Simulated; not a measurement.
## NbC (Niobocarbide, Fm-3m): energy less the reference against strain, fitted and tested on a withheld row

System: NbC (Niobocarbide, Fm-3m), 1 C and 1 Nb in the cell. From the study “NbC (Niobocarbide, Fm-3m): modes against uniaxial strain along [001]”.

Method: DFT PBEsol, scalar-relativistic, plane waves, PAW; PAW set soft_1. Settings shared by all rows: cutoff 420 eV, 16×16×16 k-mesh. The runs are without spin polarisation, although the cell has an odd electron count. The PAW files were made for PBE; the program adapts parts of them to the functional of the run, but their partial waves stay those of PBE, an approximation that was not tested in this session. Only the zone centre was solved, so an instability at another wavevector cannot show here.

Stress is positive in compression; energies are extrapolated to zero smearing, and E0 is that at rest; the edges not held and the atoms are relaxed in each cell; all runs use 16×16×16 k points and Methfessel-Paxton smearing of 0.2 eV.

Results; the value marked ? is withheld:

| strain (%) | energy less the reference (meV/atom) |
| --- | --- |
| -4 | 43.67 |
| -3 | 23.69 |
| -2 | 10.11 |
| -1 | 2.43 |
| 0 | 0.00 |
| 1 | 2.26 |
| 2 | 8.79 |
| 3 | ? |
| 4 | 32.68 |

Q: Fit the rows given and predict the energy less the reference at strain = 3 %.

**Law.** Counted from rest, the energy starts with the square of the strain, and a cubic term holds the first anharmonic part. In symbols, E = c2 x² + c3 x³, x in %, with energy less the reference in meV/atom.

**Fit.** Least squares on 7 rows gives c2 = 2.3833 and c3 = -0.08558.

| strain (%) | computed | fit | computed − fit |
| --- | --- | --- | --- |
| -4 | 43.67 | 43.610 | 0.060 |
| -3 | 23.69 | 23.760 | -0.070 |
| -2 | 10.11 | 10.218 | -0.108 |
| -1 | 2.43 | 2.469 | -0.039 |
| 1 | 2.26 | 2.298 | -0.038 |
| 2 | 8.79 | 8.849 | -0.059 |
| 4 | 32.68 | 32.656 | 0.024 |

The cubic term is negative, so stretching costs less than compression of the same size.

**Prediction.** At strain = 3 % the law predicts 19.139 meV/atom. The computed value is 19.13 meV/atom, 0.009 below the prediction. The row lies between fitted rows, so this is an interpolation. The miss is smaller than the rms residual of the fit, 0.062.

Measured cost of this study's runs, whether or not they are used above (PBEsol, NbC, 2 atoms, k-mesh 16×16×16, cutoff 420 eV), all on 4 threads of Arm Neoverse N1, shared host:

| run | runs | wall time |
| --- | --- | --- |
| cell relaxation | 10 | 4.4 to 12 s each |
| DFPT phonons | 9 | 15 to 36 s each |

[Hosts, paths, dates, database ids (printed as entryN), source tags and the programs' standing remarks are cut or masked in the printed files.]
